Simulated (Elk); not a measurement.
# Ca2Ge (Fm-3m): optical spectra by all-electron TDDFT kernels and BSE, part 2 of 2

Aim: the absorption spectrum of Ca2Ge (Fm-3m) from independent particles, RPA, two TDDFT kernels and the Bethe-Salpeter equation.

Elk 11.2.3 (patched build); LDA with a scissors shift, linear response and BSE, all-electron APW+lo. Known limits of the many-body steps: not at the basis limit; bindings not settled in the k mesh.

So far. Step 8 (Adiabatic LDA kernel): ε(0) = 12.01, tallest peak 15.9 at 3.11 eV. Step 10 (BSE): ε(0) = 12.74, tallest peak 18.6 at 2.91 eV; lowest state 0.856 eV.

### 11. BSE, triplet (no exchange term)

Level of this step: Bethe-Salpeter equation on LDA with a scissors shift, all-electron APW+lo (Elk).

elk.in reads:

```
tasks
  185
  186
  187

xctype
  3

rgkmax
  8.5

gmaxvr
  18.0

lmaxapw
  10

lmaxo
  8

nxlo
  2

lorbcnd
  .true.

autolinengy
  .true.

tshift
  .false.

ngridk
  4 4 4

vkloff
  0.05 0.15 0.25

nempty
  10

swidth
  0.00551

scissor
  0.01549

gmaxrf
  2.5

wplot
  199 100 0
  0.0 0.3664

optcomp
  1 1
  2 2
  3 3

nvbse
  4

ncbse
  4

hxbse
  .false.

sppath
  './'

avec
  -0.0000000000 6.7911188463 6.7911188463
  6.7911188463 -0.0000000000 6.7911188463
  6.7911188463 6.7911188463 -0.0000000000

atoms
  2
  'Ca.in'
  2
  0.7500000000 0.7500000000 0.7500000000
  0.2500000000 0.2500000000 0.2500000000
  'Ge.in'
  1
  0.0000000000 0.0000000000 0.0000000000
```

Command:

```
OMP_NUM_THREADS=4 elk > log
```

Numbers of over 12 decimals in the logs are rounded to 6 here.

The log of the run:

```text
┌─────────────────────────────────┐
│ Elk code version 11.2.3 started │
└─────────────────────────────────┘

┌────────────────────┐
│ Current task : 185 │
└────────────────────┘

Info(writehmlbse): setting up BSE Hamiltonian matrix
Info(hmldbse): 1 of 64 k-points
Info(hmldbse): 2 of 64 k-points
[... further progress lines ...]

Info(writehmlbse): BSE Hamiltonian matrix written to HMLBSE.OUT

┌────────────────────┐
│ Current task : 186 │
└────────────────────┘
Info(writeevbse): diagonalising the BSE Hamiltonian matrix

Info(writeevbse):
 BSE eigenvectors and eigenvalues written to EVBSE.OUT
 BSE eigenvalues written to EIGVAL_BSE.OUT

┌────────────────────┐
│ Current task : 187 │
└────────────────────┘

Info(dielectric_bse):
 dielectric tensor written to EPSILON_BSE_ij.OUT
 for components
  i = 1, j = 1
  i = 2, j = 2
  i = 3, j = 3

┌──────────────────┐
│ Elk code stopped │
└──────────────────┘
```

Elapsed: 2.3 min, on 4 threads of Arm Neoverse V1, shared host; peak memory 0.28 GiB; 9.4 min of CPU time.

The lowest triplet lies at 0.843 eV; without spin-orbit coupling triplets are dark, so no spectrum is read.

### 12. BSE, no direct term

Edit elk.in of step 11 so:

```diff
@@ -65,3 +65,3 @@
 
-hxbse
+hdbse
   .false.
```

Command:

```
OMP_NUM_THREADS=4 elk > log
```

The log of the run:

```text
┌─────────────────────────────────┐
│ Elk code version 11.2.3 started │
└─────────────────────────────────┘

┌────────────────────┐
│ Current task : 185 │
└────────────────────┘

Info(writehmlbse): setting up BSE Hamiltonian matrix
Info(hmlxbse): 1 of 64 k-points
Info(hmlxbse): 2 of 64 k-points
[... further progress lines ...]

Info(writehmlbse): BSE Hamiltonian matrix written to HMLBSE.OUT

┌────────────────────┐
│ Current task : 186 │
└────────────────────┘
Info(writeevbse): diagonalising the BSE Hamiltonian matrix

Info(writeevbse):
 BSE eigenvectors and eigenvalues written to EVBSE.OUT
 BSE eigenvalues written to EIGVAL_BSE.OUT

┌────────────────────┐
│ Current task : 187 │
└────────────────────┘

Info(dielectric_bse):
 dielectric tensor written to EPSILON_BSE_ij.OUT
 for components
  i = 1, j = 1
  i = 2, j = 2
  i = 3, j = 3

┌──────────────────┐
│ Elk code stopped │
└──────────────────┘
```

Elapsed: 33 s, on 4 threads; peak memory 0.28 GiB; 2.8 min of CPU time.

ε(0) = 10.32, tallest peak 15.6 at 3.46 eV; lowest state 1.036 eV.

### 13. BSE, fewer transitions

Edit elk.in of step 12 so:

```diff
@@ -60,9 +60,6 @@
 nvbse
-  4
+  3
 
 ncbse
-  4
-
-hdbse
-  .false.
+  3
```

Command:

```
OMP_NUM_THREADS=4 elk > log
```

The log of the run:

```text
┌─────────────────────────────────┐
│ Elk code version 11.2.3 started │
└─────────────────────────────────┘

┌────────────────────┐
│ Current task : 185 │
└────────────────────┘

Info(writehmlbse): setting up BSE Hamiltonian matrix
Info(hmlxbse): 1 of 64 k-points
Info(hmlxbse): 3 of 64 k-points
[... further progress lines ...]

Info(writehmlbse): BSE Hamiltonian matrix written to HMLBSE.OUT

┌────────────────────┐
│ Current task : 186 │
└────────────────────┘
Info(writeevbse): diagonalising the BSE Hamiltonian matrix

Info(writeevbse):
 BSE eigenvectors and eigenvalues written to EVBSE.OUT
 BSE eigenvalues written to EIGVAL_BSE.OUT

┌────────────────────┐
│ Current task : 187 │
└────────────────────┘

Info(dielectric_bse):
 dielectric tensor written to EPSILON_BSE_ij.OUT
 for components
  i = 1, j = 1
  i = 2, j = 2
  i = 3, j = 3

┌──────────────────┐
│ Elk code stopped │
└──────────────────┘
```

Elapsed: 1.8 min, on 4 threads; peak memory 0.26 GiB; 8.2 min of CPU time.

ε(0) = 12.30, tallest peak 18.4 at 2.91 eV; lowest state 0.857 eV.

### 14. BSE, beyond Tamm-Dancoff

Edit elk.in of step 13 so:

```diff
@@ -60,6 +60,9 @@
 nvbse
-  3
+  4
 
 ncbse
-  3
+  4
+
+bsefull
+  .true.
```

Command:

```
OMP_NUM_THREADS=4 elk > log
```

The log of the run:

```text
┌─────────────────────────────────┐
│ Elk code version 11.2.3 started │
└─────────────────────────────────┘

┌────────────────────┐
│ Current task : 185 │
└────────────────────┘

Info(writehmlbse): setting up BSE Hamiltonian matrix
Info(hmlxbse): 1 of 64 k-points
Info(hmlxbse): 2 of 64 k-points
[... further progress lines ...]

Info(writehmlbse): BSE Hamiltonian matrix written to HMLBSE.OUT

┌────────────────────┐
│ Current task : 186 │
└────────────────────┘
Info(writeevbse): diagonalising the BSE Hamiltonian matrix

Info(writeevbse):
 BSE eigenvectors and eigenvalues written to EVBSE.OUT
 BSE eigenvalues written to EIGVAL_BSE.OUT

┌────────────────────┐
│ Current task : 187 │
└────────────────────┘

Info(dielectric_bse):
 dielectric tensor written to EPSILON_BSE_ij.OUT
 for components
  i = 1, j = 1
  i = 2, j = 2
  i = 3, j = 3

┌──────────────────┐
│ Elk code stopped │
└──────────────────┘
```

Run time: 5.4 min. Hardware: 4 threads; peak memory 0.38 GiB.

ε(0) = 12.91, tallest peak 18.3 at 2.86 eV; lowest state 0.856 eV.

### 15. BSE, a keyword of another program

Edit elk.in of step 14 so:

```diff
@@ -65,4 +65,4 @@
 
-bsefull
-  .true.
+nbandso
+  4
```

Command:

```
OMP_NUM_THREADS=4 elk > log
```

The log of the run:

```text
┌─────────────────────────────────┐
│ Elk code version 11.2.3 started │
└─────────────────────────────────┘

Error(readinput): invalid block name : nbandso
```

The job ended after 0.01 s (4 threads; peak memory 0.05 GiB).

The run stopped with an error after 0.01 s.

The program's words: Error(readinput): invalid block name : nbandso

The fault put into this input: a keyword that this program doesn't know.

### 16. The spectra together

All on the shifted 4×4×4 mesh, broadened by 0.15 eV. Times are wall times on 4 threads of Arm Neoverse V1, shared host, good to a factor of about two. BSE times leave out the screening step.

| level | ε(0) | tallest peak (eV) | height | lowest state (eV) | binding (eV) | time |
| --- | --- | --- | --- | --- | --- | --- |
| independent particles | 13.86 | 3.11 | 18.0 | - | - | 3.4 s |
| RPA with local fields | 11.51 | 3.11 | 14.9 | - | - | 18 s |
| bootstrap kernel | 12.15 | 3.11 | 16.0 | - | - | 18 s |
| adiabatic LDA kernel | 12.01 | 3.11 | 15.9 | - | - | 23 s |
| BSE | 12.74 | 2.91 | 18.6 | 0.856 | 0.174 | 2.8 min |
| BSE, triplet (no exchange term) | - | - | - | 0.843 | 0.187 | 2.3 min |
| BSE, no direct term | 10.32 | 3.46 | 15.6 | 1.036 | -0.006 | 33 s |
| BSE, fewer transitions | 12.30 | 2.91 | 18.4 | 0.857 | 0.173 | 1.8 min |
| BSE, beyond Tamm-Dancoff | 12.91 | 2.86 | 18.3 | 0.856 | 0.174 | 5.4 min |

### 17. Summary of results

```
LDA gap               : 0.55 eV
TB09 gap              : 0.97 eV (loop not fully converged; the shift rests on it)
lowest exciton, BSE   : 0.86 eV (not settled in the k mesh)
kernel nearest to BSE : independent particles
```

**Reading.** Judged by the weight under ε₂ up to 1 eV above the direct gap, independent particles comes nearest to BSE (79 % of it); the others hold 68 % (bootstrap kernel), 65 % (adiabatic LDA kernel) and 60 % (RPA with local fields). BSE puts the lowest exciton at 0.86 eV, 0.17 eV under the least direct gap on this mesh; one mesh cell's Coulomb term is 0.20 eV, so the binding is not shown settled. Local fields lower ε(0) from 13.86 to 11.51. BSE gives 12.74 from its narrow window of bands, against 10.32 without the direct term. No kernel puts its tallest peak under the direct gap; smaller peaks under it are not judged by this test. The variant «triplet (no exchange term)» moves the lowest state by −0.013 eV. The variant «no direct term» moves the lowest state by +0.179 eV. The variant «fewer transitions» moves the lowest state by under 1 meV. The variant «beyond Tamm-Dancoff» moves the lowest state by under 1 meV. The mesh is coarse, so peak shapes are jagged and only trends between levels carry over. The shifted mesh breaks the symmetry, so axes that should agree can differ.

[Paths, hosts, dates, memory and timing lines, banners, echoed tables and standing remarks are left out of the program output.]

[Logs are printed without paths, hosts, clocks, repeated set-up lines and the standing remarks that a program may print on its own settings, such as how far it seeks lower states.]

[Runs of the session that timed out or met a known fault of the program may be left out.]

[Hosts, paths, dates, database ids (printed as entryN), source tags and the programs' standing remarks are cut or masked in the printed files.]
